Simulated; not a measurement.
## One crystal, many levels of theory: ZrS3 (layers cut from the bulk crystal)

Wanted: a ladder of band gaps for ZrS3 (layers cut from the bulk crystal), from density functionals to G0W0.

Program: an electronic-structure code. Level of theory: density functionals, hybrids and G0W0, plane waves, PAW. Results are calculated unless marked as measured.

Report form: the programs' logs are mostly left out.

In doubt: masses and optical values from hybrid runs of this build are listed as unsure (step 7), which bears on the screening that GW takes from such a start.

### 1. The starting structure

The cell holds 8 atoms: 6 S and 2 Zr. Its edges and angles: a = 5.109 Å, b = 3.612 Å, c = 35.000 Å, α = 90.0°, β = 90.0°, γ = 90.0°. It derives from ZrS3. Vacuum lies along c.

The structure was relaxed with PBE-D3(BJ). At the settings of the band run the largest force is still 0.11 eV/Å. The runs that relaxed it are not among those shown. The Coulomb interaction is cut off across the vacuum.

The logs state that the PAW files were generated under PBE.

### 2. PBE on the 4×6×1 mesh

Levels along a band path and on the mesh show where this functional puts the band edges.

This step: DFT, PBE, plane waves, PAW; PAW set soft_1.

File input.yaml:

```yaml
crystal:
  lattice:
    - [5.1089150974, 0.0, 0.0]
    - [0.0, 3.6117255699, 0.0]
    - [0.0, 0.0, 35.0]
  atoms:
    - { symbol: S, position: [0.8797050405, 0.75, 0.4157872515] }
    - { symbol: S, position: [0.4714491674, 0.75, 0.4158064238] }
    - { symbol: Zr, position: [0.6756376397, 0.25, 0.4605983688] }
    - { symbol: S, position: [0.175629567, 0.25, 0.4859499107] }
    - { symbol: S, position: [0.675641243, 0.75, 0.5140500893] }
    - { symbol: Zr, position: [0.1756331703, 0.75, 0.5394016312] }
    - { symbol: S, position: [0.3798216426, 0.25, 0.5841935762] }
    - { symbol: S, position: [0.9715657695, 0.25, 0.5842127485] }
  periodic: [true, true, false]
kpoints:
  mp_grid: { grid: [4, 6, 1] }
  band_path:
    path: [[0, 0, 0], [0.5, 0, 0], [0.5, 0.5, 0], [0, 0.5, 0], [0, 0, 0]]
    npoints: 10
hamiltonian:
  xc: pbe
  pseudopotentials: { kind: paw, paw: { folder: soft_1 } }
scf:
  occupations: { method: fermi_dirac, width: 0.02 }
  n_extra_bands: 6
output:
  eigenvalues: true
  forces: true
  stress: true
  write_density: true
  write_potential: true
  elf: true
  volumetric_format: npy
```

The run is started by

```
> dft run input.yaml --threads 4 --pin off --max-ram 17510MiB --backend cpu --events-out ev --progress --plain --runs-dir out
```

The job ended after 15 s (4 threads of Arm Neoverse V2, shared host; peak memory 1.1 GiB).

This step gave:

```
filled bands                    : 30
gap                             : 1.086 eV
valence top at                  : k = (0.200, 0.000, 0.000)
conduction bottom at            : Γ
least direct gap                : 1.179 eV
cell height                     : 35 Å
thickness between outer atoms   : 5.895 Å
ionisation potential (top face) : 5.955 eV
electron affinity (top face)    : 4.869 eV
```

Over mesh and path the gap is 1.086 eV, from k = (0.200, 0.000, 0.000) to k = Γ. The least direct gap found is 1.179 eV, at k = (0.100, 0.000, 0.000). On the 4×6×1 mesh alone the same run gives 1.098 eV, so that mesh misses an edge of PBE: 1.098 − 1.086 = +0.012 eV.

### 3. PBE+SOC on the 4×6×1 mesh

This run has two-component orbitals with spin-orbit coupling.

This step: DFT, PBE with spin-orbit coupling, plane waves, PAW; PAW set soft_1.

input.yaml, as its differences from that of step 2:

```diff
@@ -22,6 +22,9 @@
   xc: pbe
-  pseudopotentials: { kind: paw, paw: { folder: soft_1 } }
+  pseudopotentials: { kind: paw_fr, paw: { folder: soft_1 } }
 scf:
   occupations: { method: fermi_dirac, width: 0.02 }
-  n_extra_bands: 6
+  n_extra_bands: 12
+magnetization:
+  noncollinear: true
+  spin_orbit: true
 output:
@@ -30,5 +33 @@
   stress: true
-  write_density: true
-  write_potential: true
-  elf: true
-  volumetric_format: npy
```

Wall time 2.3 min (4 threads); peak memory 3.2 GiB; 9.1 min of CPU time.

This step gave:

* filled bands: 60
* gap: 1.085 eV
* valence top at: k = (0.200, 0.000, 0.000)
* conduction bottom at: Γ
* least direct gap: 1.158 eV
* cell height: 35 Å
* thickness between outer atoms: 5.895 Å
* ionisation potential (top face): 5.952 eV
* electron affinity (top face): 4.867 eV

Over mesh and path the gap is 1.085 eV, from k = (0.200, 0.000, 0.000) to k = Γ. The least direct gap found is 1.158 eV, at k = Γ. On the 4×6×1 mesh alone the same run gives 1.097 eV, so that mesh misses an edge of PBE+SOC: 1.097 − 1.085 = +0.012 eV. PBE+SOC against PBE: 1.085 − 1.086 = −0.001 eV, with the same mesh, set of files (read in its fully relativistic form for the spin-orbit run) and cutoff, and both edges at the same k points.

### 4. HSE06 on the 2×4×1 mesh

HSE06 mixes in a quarter of exact exchange at short range.

This step: DFT, HSE06, plane waves, PAW; PAW set soft_1.

input.yaml, as its differences from that of step 3:

```diff
@@ -16,18 +16,20 @@
 kpoints:
-  mp_grid: { grid: [4, 6, 1] }
+  mp_grid: { grid: [2, 4, 1] }
   band_path:
-    path: [[0, 0, 0], [0.5, 0, 0], [0.5, 0.5, 0], [0, 0.5, 0], [0, 0, 0]]
-    npoints: 10
+    path:
+      - [0.0, 0.0, 0.0]
+      - [0.5, 0.0, 0.0]
+      - [0.5, 0.5, 0.0]
+      - [0.0, 0.5, 0.0]
+      - [0.2, 0.0, 0.0]
+      - [0.1, 0.0, 0.0]
+    npoints: 1
 hamiltonian:
-  xc: pbe
-  pseudopotentials: { kind: paw_fr, paw: { folder: soft_1 } }
+  xc: hse06
+  pseudopotentials: { kind: paw, paw: { folder: soft_1 } }
 scf:
-  occupations: { method: fermi_dirac, width: 0.02 }
-  n_extra_bands: 12
-magnetization:
-  noncollinear: true
-  spin_orbit: true
+  occupations: { method: fixed }
+  n_extra_bands: 6
+  convergence: { dr2_threshold: 1.0e-10 }
 output:
   eigenvalues: true
-  forces: true
-  stress: true
```

The job ended after 2.8 min (4 threads; peak memory 8.9 GiB).

This step gave:

| Property | Result |
| --- | --- |
| gap | 1.965 eV |
| valence top at | k = (0.200, 0.000, 0.000) |
| conduction bottom at | Γ |
| least direct gap | 2.056 eV |
| ionisation potential (top face) | 6.591 eV |
| electron affinity (top face) | 4.626 eV |
| exact-exchange fraction | 0.25 |

Over mesh and listed points the gap is 1.965 eV, from k = (0.200, 0.000, 0.000) to k = Γ. The least direct gap found is 2.056 eV, at k = Γ. On the 2×4×1 mesh alone the same run gives 2.056 eV, so that mesh misses an edge of HSE06: 2.056 − 1.965 = +0.091 eV. HSE06 against PBE: 1.965 − 1.086 = +0.879 eV. The runs also differ in mesh (4×6×1 and 2×4×1), so how much of this comes from the functional alone is not known.

### 5. PBE0 on the 2×4×1 mesh

PBE0 mixes in a quarter of exact exchange at all distances.

This step: DFT, PBE0, plane waves, PAW; PAW set soft_1.

input.yaml, as its differences from that of step 4:

```diff
@@ -27,3 +27,3 @@
 hamiltonian:
-  xc: hse06
+  xc: pbe0
   pseudopotentials: { kind: paw, paw: { folder: soft_1 } }
@@ -32,4 +32,7 @@
   n_extra_bands: 6
-  convergence: { dr2_threshold: 1.0e-10 }
 output:
   eigenvalues: true
+  write_density: true
+  write_potential: true
+  elf: true
+  volumetric_format: npy
```

The job ended after 3.3 min (4 threads; peak memory 8.9 GiB; 12 min of CPU time).

Numbers from this step:

- gap: 2.677 eV
- valence top at: k = (0.200, 0.000, 0.000)
- conduction bottom at: Γ
- least direct gap: 2.779 eV
- ionisation potential (top face): 6.950 eV
- electron affinity (top face): 4.273 eV
- exact-exchange fraction: 0.25

Over mesh and listed points the gap is 2.677 eV, from k = (0.200, 0.000, 0.000) to k = Γ. The least direct gap found is 2.779 eV, at k = Γ. On the 2×4×1 mesh alone the same run gives 2.779 eV, so that mesh misses an edge of PBE0: 2.779 − 2.677 = +0.102 eV. PBE0 against HSE06: 2.677 − 1.965 = +0.712 eV, with the same mesh, files and cutoff, and both edges at the same k points. The program's warnings for this run: xc potential rough in thin density.

### 6. G0W0@PBE, 4×4×1 mesh, 442 empty bands, screening to 45 eV, PAW set soft_1 files

G0W0 replaces the xc potential by a self-energy built once from the orbitals of the start. Levels are corrected in the window of bands that the input names, at points of the mesh.

This step: G0W0 on PBE, plane waves, PAW; PAW set soft_1.

input.yaml, as its differences from that of step 5:

```diff
@@ -16,14 +16,5 @@
 kpoints:
-  mp_grid: { grid: [2, 4, 1] }
-  band_path:
-    path:
-      - [0.0, 0.0, 0.0]
-      - [0.5, 0.0, 0.0]
-      - [0.5, 0.5, 0.0]
-      - [0.0, 0.5, 0.0]
-      - [0.2, 0.0, 0.0]
-      - [0.1, 0.0, 0.0]
-    npoints: 1
+  mp_grid: { grid: [4, 4, 1] }
 hamiltonian:
-  xc: pbe0
+  xc: pbe
   pseudopotentials: { kind: paw, paw: { folder: soft_1 } }
@@ -31,8 +22,8 @@
   occupations: { method: fixed }
-  n_extra_bands: 6
-output:
-  eigenvalues: true
-  write_density: true
-  write_potential: true
-  elf: true
-  volumetric_format: npy
+  convergence: { dr2_threshold: 1.0e-10 }
+gw:
+  n_empty_bands: 442
+  ecut_chi: 45.0
+  qp_bands: [v2, c2]
+  qp_kpoints: band_edges
+  screening: { model: contour_deformation }
```

The job ended after 3.8 min (4 threads; peak memory 4 GiB; 15 min of CPU time).

This step gave:

```
bands summed                                    : 472
plane waves in the screening matrix             : 429
G0W0 gap over the corrected points              : 2.140 eV
k of the valence top                            : 0.25, 0, 0
k of the conduction bottom                      : 0, 0, 0
starting gap on the mesh                        : 1.093 eV
Z at the valence top                            : 0.7442
Z at the conduction bottom                      : 0.7552
least direct G0W0 gap over the corrected points : 2.193 eV
```

Over 3 of 9 irreducible mesh points the G0W0 gap is 2.140 eV, from k = (0.250, 0.000, 0.000) to k = Γ. The PBE gap of this run on the mesh is 1.093 eV. The two states that bound the G0W0 gap lie that far apart at the start, so the correction of the gap is 2.140 − 1.093 = +1.047 eV.

### 7. G0W0@HSE06, 4×4×1 mesh, 205 empty bands, screening to 27 eV, PAW set soft_1 files

This step: G0W0 on HSE06, plane waves, PAW; PAW set soft_1.

input.yaml, as its differences from that of step 6:

```diff
@@ -18,3 +18,3 @@
 hamiltonian:
-  xc: pbe
+  xc: hse06
   pseudopotentials: { kind: paw, paw: { folder: soft_1 } }
@@ -22,6 +22,5 @@
   occupations: { method: fixed }
-  convergence: { dr2_threshold: 1.0e-10 }
 gw:
-  n_empty_bands: 442
-  ecut_chi: 45.0
+  n_empty_bands: 205
+  ecut_chi: 27.0
   qp_bands: [v2, c2]
```

Run time: 16 min. Hardware: 4 threads; peak memory 13 GiB; 61 min of CPU time.

This step gave:

```
bands summed                                    : 235
plane waves in the screening matrix             : 219
G0W0 gap over the corrected points              : 2.610 eV
k of the valence top                            : 0.25, 0, 0
k of the conduction bottom                      : 0, 0, 0
starting gap on the mesh                        : 1.977 eV
Z at the valence top                            : 0.7957
Z at the conduction bottom                      : 0.8026
least direct G0W0 gap over the corrected points : 2.648 eV
```

Over 3 of 9 irreducible mesh points the G0W0 gap is 2.610 eV, from k = (0.250, 0.000, 0.000) to k = Γ. The HSE06 gap of this run on the mesh is 1.977 eV. The two states that bound the G0W0 gap lie that far apart at the start, so the correction of the gap is 2.610 − 1.977 = +0.633 eV. G0W0@HSE06 against G0W0@PBE with 235 bands (a further run, in the table below): 2.610 − 2.110 = +0.500 eV, with the same mesh, files and cutoffs, and both edges at the same k points. The program doubts an edge level of G0W0@PBE with 235 bands (4×4×1, soft_1 PAW).

### 8. The ladder

Each gap is the least one over the points named; times are wall times on shared hosts, not benchmarks. A G0W0 time includes the run's own self-consistent start. Runs with listed points see these and the mesh alone, so an edge that moves elsewhere is missed. Rows marked * are further runs, not shown as steps, whose inputs differ from the G0W0 step on the same start in the columns given; solver thresholds can differ too. Rows marked ? have an edge level that the program doubts.

```csv
level,mesh,"files, cutoff","bands summed, screening",points,gap (eV),valence top,conduction bottom,least direct gap (eV),time
PBE,4×6×1,"soft_1 PAW, 420 eV",-,mesh and path,1.086,"(0.200, 0.000, 0.000)",Γ,1.179,15 s
PBE+SOC,4×6×1,"soft_1 PAW, 420 eV",-,mesh and path,1.085,"(0.200, 0.000, 0.000)",Γ,1.158,2.3 min
HSE06,2×4×1,"soft_1 PAW, 420 eV",-,mesh and listed points,1.965,"(0.200, 0.000, 0.000)",Γ,2.056,2.8 min
PBE0,2×4×1,"soft_1 PAW, 420 eV",-,mesh and listed points,2.677,"(0.200, 0.000, 0.000)",Γ,2.779,3.3 min
G0W0@PBE*,4×4×1,"soft_1 PAW, 420 eV","102, 13.5 eV",3 of 9 irreducible mesh points,2.410,"(0.250, 0.000, 0.000)",Γ,2.441,32 s
G0W0@PBE*?,4×4×1,"soft_1 PAW, 420 eV","235, 27 eV",3 of 9 irreducible mesh points,2.110,"(0.250, 0.000, 0.000)",Γ,2.149,69 s
G0W0@PBE,4×4×1,"soft_1 PAW, 420 eV","472, 45 eV",3 of 9 irreducible mesh points,2.140,"(0.250, 0.000, 0.000)",Γ,2.193,3.8 min
G0W0@PBE*,4×4×1,"soft_1 PAW, 420 eV","843, 67.5 eV",3 of 9 irreducible mesh points,2.199,"(0.250, 0.000, 0.000)",Γ,2.257,12 min
G0W0@PBE*,4×6×1,"soft_1 PAW, 420 eV","235, 27 eV",6 of 12 irreducible mesh points,2.221,"(0.250, 0.000, 0.000)",Γ,2.268,2.3 min
G0W0@PBE*,2×2×1,"soft_1 PAW, 420 eV","235, 27 eV",all 4 irreducible mesh points,1.814,Γ,Γ,1.814,23 s
G0W0@HSE06,4×4×1,"soft_1 PAW, 420 eV","235, 27 eV",3 of 9 irreducible mesh points,2.610,"(0.250, 0.000, 0.000)",Γ,2.648,16 min
```

### 9. What came out

```yaml
pbe_over_mesh_and_path: 1.086 eV
pbe_soc_over_mesh_and_path: 1.085 eV
hse06_over_mesh_and_listed_points: 1.965 eV
pbe0_over_mesh_and_listed_points: 2.677 eV
g0w0_pbe_472_bands_4x4x1_over_3_of_9_irreducible_mesh_points: 2.140 eV
g0w0_hse06_over_3_of_9_irreducible_mesh_points: 2.610 eV
known_limits: finite bands, screening cutoff and k mesh; no spin-orbit coupling in G0W0; screening cutoff under 40 eV in some runs; crude mesh
```

**Reading.** The rows run from 1.085 eV (PBE+SOC) to 2.677 eV (PBE0). They differ in mesh, bands and screening cutoff of G0W0 and the points over which the gap was sought as well as in level, so only pairs that share these are like for like. PBE+SOC against PBE: 1.085 − 1.086 = −0.001 eV, with the same mesh, set of files (read in its fully relativistic form for the spin-orbit run) and cutoff, and both edges at the same k points. PBE0 against HSE06: 2.677 − 1.965 = +0.712 eV, with the same mesh, files and cutoff, and both edges at the same k points. G0W0@HSE06 against G0W0@PBE with 235 bands: 2.610 − 2.110 = +0.500 eV, with the same mesh, files and cutoffs, and both edges at the same k points. The program doubts an edge level of G0W0@PBE with 235 bands (4×4×1, soft_1 PAW). G0W0@PBE (472 bands, 4×4×1) moves the gap of its own start on the mesh by 2.140 − 1.093 = +1.047 eV, between the same two levels. Over mesh and path, PBE puts the valence top at k = (0.200, 0.000, 0.000), where no G0W0 correction was computed. The G0W0 gap over the whole zone is therefore not known from this run; at its settings it can only be equal to or under the 2.140 eV found, and no correction is carried over from another point. For the start itself the gap is 1.086 eV over mesh and path and 1.093 eV on the mesh of the G0W0 run, in runs that differ in mesh (4×6×1 and 4×4×1). G0W0@HSE06 moves the gap of its own start on the mesh by 2.610 − 1.977 = +0.633 eV, between the same two levels. Over mesh and listed points, HSE06 puts the valence top at k = (0.200, 0.000, 0.000), where no G0W0 correction was computed. The G0W0 gap over the whole zone is therefore not known from this run; at its settings it can only be equal to or under the 2.610 eV found, and no correction is carried over from another point. For the start itself the gap is 1.965 eV over mesh and listed points and 1.977 eV on the mesh of the G0W0 run, in runs that differ in mesh (2×4×1 and 4×4×1). What spin-orbit coupling does to the G0W0 levels was not computed, so no sum with the G0W0 gap is formed. For G0W0@PBE: from 102 bands and 13.5 eV to 843 bands and 67.5 eV the gap moves by 2.199 − 2.410 = −0.211 eV (rung by rung 2.410, 2.110, 2.140, 2.199 eV); bands and screening cutoff rise together, so their parts are not told apart. An edge row is in doubt in the run with 235 bands, so no limit is drawn and it is not known. The other G0W0 rows are shown at one basis each (235 bands), so their distance from the limit is not known here. With the 4×6×1 mesh in place of the 4×4×1 mesh and all else as in the G0W0@PBE row with 235 bands, the gap differs by 2.221 − 2.110 = +0.111 eV, and that of the start by 1.098 − 1.093 = +0.005 eV. The program doubts an edge level of G0W0@PBE with 235 bands (4×4×1, soft_1 PAW). With the 2×2×1 mesh in place of the 4×4×1 mesh and all else as in the G0W0@PBE row with 235 bands, the gap differs by 1.814 − 2.110 = −0.296 eV, and that of the start by 1.154 − 1.093 = +0.061 eV; an edge lies at another k point, so this need not be the shift of one pair of states. The program doubts an edge level of G0W0@PBE with 235 bands (4×4×1, soft_1 PAW). The G0W0 runs are scalar-relativistic. G0W0 is shown with one set of atomic data (soft_1 PAW), so the error from the files is not known here. A screening cutoff under 40 eV is crude: G0W0@HSE06 with 235 bands at 27 eV, G0W0@PBE with 102 bands at 13.5 eV and G0W0@PBE with 235 bands at 27 eV. The 2×2×1 mesh is crude for this cell: the images of its supercell lie only 7 Å apart.

[Paths, hosts, dates, memory and timing lines, banners, echoed tables and standing remarks are left out of the program output.]

[Logs are printed without paths, hosts, clocks, repeated set-up lines and the standing remarks that a program may print on its own settings, such as how far it seeks lower states.]

[Runs of the session that timed out or met a known fault of the program may be left out.]

[Cells called generated may have been cut or substituted from an entry of the Crystallography Open Database or the Materials Project.]

[Hosts, paths, dates, database ids (printed as entryN), source tags and the programs' standing remarks are cut or masked in the printed files.]
